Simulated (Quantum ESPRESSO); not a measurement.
**Magnetic state of HoP from several starts**

Aim: find out which collinear order of HoP costs least.

Method: PBE with U = 7.5 eV on Ho f (atomic projectors); plane waves with SSSP 1.3 efficiency PBE potentials, no spin-orbit coupling, in Quantum ESPRESSO 7.5.

Report form: the programs' logs are mostly left out.

### Step 1. The starting structure

It takes space group Fm-3m (No. 225, cubic). Conventional cell: a = 5.620 Å, b = 5.620 Å, c = 5.620 Å, α = 90.00°, β = 90.00°, γ = 90.00°. Nearest to Ho lie 6 P at 2.81 Å. P has 6 Ho at 2.81 Å nearest. Farther neighbours are not listed.

The cell comes from the Crystallography Open Database.

The settings of this session are cheaper than careful work needs (see the inputs), so it shows what such settings give, not the properties of the crystal.

### Step 2. Run 1, typed as ferro +

The signs are those of the starting moments on the seeded atoms, the atoms that are given a moment.

Input file pw.in:

```
&CONTROL
  calculation = 'scf'
  prefix = 'pwscf'
  outdir = './tmp'
  pseudo_dir = './pseudo'
  disk_io = 'nowf'
  tprnfor = .true.
  tstress = .true.
/
&SYSTEM
  ibrav = 0
  nat = 2
  ntyp = 2
  ecutwfc = 50
  ecutrho = 400
  nbnd = 22
  occupations = 'smearing'
  smearing = 'fd'
  degauss = 0.03674932
  nspin = 2
  starting_magnetization(1) = 0.1905
  starting_magnetization(2) = 0
/
&ELECTRONS
  conv_thr = 4d-09
  electron_maxstep = 150
  mixing_beta = 0.3
/
ATOMIC_SPECIES
Ho    164.9303 Ho.paw.z_21.atompaw.wentzcovitch.v1.2.upf
P      30.9738 P.pbe-n-rrkjus_psl.1.0.0.UPF
CELL_PARAMETERS bohr
   0.0000000000    5.3101304102    5.3101304102
   5.3101304102    0.0000000000    5.3101304102
   5.3101304102    5.3101304102    0.0000000000
ATOMIC_POSITIONS crystal
Ho      0.0000000000    0.0000000000    0.0000000000
P       0.5000000000    0.5000000000    0.5000000000
K_POINTS automatic
8 8 8 0 0 0
HUBBARD {atomic}
U Ho-4f 7.5000
```

Run with:

```
$ OMP_NUM_THREADS=1 mpirun -n 2 pw.x -nk 2 -in pw.in > pw.out
```

It took 70 s on 2 MPI ranks of Arm Neoverse V2, shared host; peak memory 0.55 GiB; 2.3 min of CPU time.

Spin moment in the atom's sphere by atom:

| atom | spin moment in the atom's sphere (μB) |
| --- | --- |
| Ho1 | 3.78 |
| P2 | -0.01 |

This step gave:

| Quantity | Value |
| --- | --- |
| smearing term TS | 2.916 eV |
| pressure | 3.548 GPa |
| magnetization | 3.786 μB |
| absolute magnetization | 3.812 μB |
| final state | ferromagnetic |

### Step 3. Start 2: antiferro q=(0,1/2,1/2) +−

This order needs a doubled cell of 4 atoms. The wavevector q is in fractions of the reciprocal vectors of the crystal's primitive cell, as the cells of these inputs are built from it; moments change sign between cells as cos(2π q·R).

Input file pw.in:

```
&CONTROL
  calculation = 'scf'
  prefix = 'pwscf'
  outdir = './tmp'
  pseudo_dir = './pseudo'
  disk_io = 'nowf'
  tprnfor = .true.
  tstress = .true.
/
&SYSTEM
  ibrav = 0
  nat = 4
  ntyp = 3
  ecutwfc = 50
  ecutrho = 400
  nbnd = 35
  occupations = 'smearing'
  smearing = 'fd'
  degauss = 0.03674932
  nspin = 2
  starting_magnetization(1) = 0.1905
  starting_magnetization(2) = -0.1905
  starting_magnetization(3) = 0
/
&ELECTRONS
  conv_thr = 8d-09
  electron_maxstep = 150
  mixing_beta = 0.3
/
ATOMIC_SPECIES
Ho1   164.9303 Ho.paw.z_21.atompaw.wentzcovitch.v1.2.upf
Ho2   164.9303 Ho.paw.z_21.atompaw.wentzcovitch.v1.2.upf
P      30.9738 P.pbe-n-rrkjus_psl.1.0.0.UPF
CELL_PARAMETERS bohr
   0.0000000000    5.3101304102    5.3101304102
  10.6202608204    0.0000000000   10.6202608204
  10.6202608204    5.3101304102    5.3101304102
ATOMIC_POSITIONS crystal
Ho1     0.0000000000    0.0000000000    0.0000000000
Ho2     0.0000000000    0.5000000000    0.0000000000
P       0.5000000000    0.0000000000    0.5000000000
P       0.5000000000    0.5000000000    0.5000000000
K_POINTS automatic
8 4 8 0 0 0
HUBBARD {atomic}
U Ho1-4f 7.5000
U Ho2-4f 7.5000
```

Wall time 19 min (2 MPI ranks); peak memory 1.2 GiB.

Residual by cycle:

cycle, log10 residual and a bar from the least value:
```
        1        0.9 ##############################
        8        0.5 ############################
       15       -0.2 ######################
       22       -0.2 ######################
       29       -0.4 #####################
       36       -0.6 ####################
       44       -2.4 ########
       51       -2.5 #######
       58       -2.4 ########
       65       -2.3 ########
       72       -3.2 ##
       79       -3.6
```

The run was cut off at its time limit.

After 79 cycles the residual stands at 2.5e-4.

### Step 4. Start 3: antiferro q=(0,0,1/2) +−

The cell is doubled to 4 atoms to hold this order.

Edit pw.in of step 3 so:

```diff
@@ -35,11 +35,11 @@
    0.0000000000    5.3101304102    5.3101304102
-  10.6202608204    0.0000000000   10.6202608204
-  10.6202608204    5.3101304102    5.3101304102
+   5.3101304102    0.0000000000    5.3101304102
+  10.6202608204   10.6202608204    0.0000000000
 ATOMIC_POSITIONS crystal
 Ho1     0.0000000000    0.0000000000    0.0000000000
-Ho2     0.0000000000    0.5000000000    0.0000000000
-P       0.5000000000    0.0000000000    0.5000000000
-P       0.5000000000    0.5000000000    0.5000000000
+Ho2     0.0000000000    0.0000000000    0.5000000000
+P       0.5000000000    0.5000000000    0.2500000000
+P       0.5000000000    0.5000000000    0.7500000000
 K_POINTS automatic
-8 4 8 0 0 0
+8 8 4 0 0 0
 HUBBARD {atomic}
```

The job ended after 23 min (2 MPI ranks; peak memory 1.1 GiB).

Residual by cycle:

cycle, log10 residual and a bar from the least value:
```
        1        0.9 ##############################
       13       -0.1 ####################
       24       -0.1 ####################
       36       -0.5 ################
       48       -0.8 #############
       59       -2.0 #
       71       -1.7 ####
       82       -1.6 #####
       94       -1.9 ###
      106       -2.1 
      117       -1.7 #####
      129       -0.3 ##################
```

The run was cut off at its time limit.

After 129 cycles the residual stands at 0.55.

### Step 5. Run 4, typed as no spin polarisation

Input file pw.in:

```
&CONTROL
  calculation = 'scf'
  prefix = 'pwscf'
  outdir = './tmp'
  pseudo_dir = './pseudo'
  disk_io = 'nowf'
  tprnfor = .true.
  tstress = .true.
/
&SYSTEM
  ibrav = 0
  nat = 2
  ntyp = 2
  ecutwfc = 50
  ecutrho = 400
  nbnd = 20
  occupations = 'smearing'
  smearing = 'fd'
  degauss = 0.03674932
/
&ELECTRONS
  conv_thr = 4d-09
  electron_maxstep = 150
  mixing_beta = 0.3
/
ATOMIC_SPECIES
Ho    164.9303 Ho.paw.z_21.atompaw.wentzcovitch.v1.2.upf
P      30.9738 P.pbe-n-rrkjus_psl.1.0.0.UPF
CELL_PARAMETERS bohr
   0.0000000000    5.3101304102    5.3101304102
   5.3101304102    0.0000000000    5.3101304102
   5.3101304102    5.3101304102    0.0000000000
ATOMIC_POSITIONS crystal
Ho      0.0000000000    0.0000000000    0.0000000000
P       0.5000000000    0.5000000000    0.5000000000
K_POINTS automatic
8 8 8 0 0 0
HUBBARD {atomic}
U Ho-4f 7.5000
```

The job ended after 39 s (2 MPI ranks; peak memory 0.51 GiB).

This step gave:

| Item | Value |
| --- | --- |
| smearing term TS | 4.377 eV |
| pressure | 5.880 GPa |
| final state | non-magnetic (no spin polarisation) |

### Step 6. Ranking

An order is kept where moments of 0.15 μB or more survive with the typed signs; meshes match where a doubled cell samples the same k points as the first cell.

Orders:

| start | final state | typed order kept | energy over the lowest (meV a seeded atom) | largest site moment (μB) | net moment (μB a cell of the first run) | mesh matched | CPU time (s) |
| --- | --- | --- | --- | --- | --- | --- | --- |
| ferro + | ferromagnetic | yes | 0 | 3.78 | 3.786 | yes | 138.9 |
| no spin polarisation | non-magnetic | - | 4079 | 0 | 0 | yes | 77.27 |

### Step 7. Occupations of the corrected shells in the lowest state

Occupations of the Hubbard shells:

| block | type | shell | spin | electrons | occupation numbers |
| --- | --- | --- | --- | --- | --- |
| 1 | Ho | 4f | up | 7.012 | 1.001 1.001 1.001 1.002 1.002 1.002 1.002 |
| 1 | Ho | 4f | down | 3.274 | 0.468 0.468 0.468 0.468 0.468 0.468 0.468 |

### Step 8. Outcome

| Quantity | Value |
| --- | --- |
| state of the parallel start | ferromagnetic (from ferro +) |
| largest site moment | 3.78 μB |
| state without moments (under the same U) | 4079 meV a seeded atom higher |

**Reading.** Under a U the spinless run pays the Hubbard penalty of a partly filled shell, so its energy overstates what forming the moments gains. No opposed start converged, so the orders are not ranked. Open 4f shells have many stationary orbital fillings, so the state need not be the lowest, and spin-only moments miss the orbital part. Energies are free energies at an electronic temperature of 5800 K, which lowers moments and differences where the moments are itinerant. Degenerate orbitals of a corrected shell are partly filled. Whether a state of lower symmetry lies under this one was not tested; under a U it often does.

[Logs and program files are shortened in this print: banners, set-up blocks, solver, clock and traceback lines can be left out without a mark of their own.]

[Logs are printed without paths, hosts, clocks, repeated set-up lines and the standing remarks that a program may print on its own settings, such as how far it seeks lower states.]

[Hosts, paths, dates, database ids (printed as entryN), source tags and the programs' standing remarks are cut or masked in the printed files.]

[Where a cell is said to come from a database of computed structures, the database is the Materials Project.]
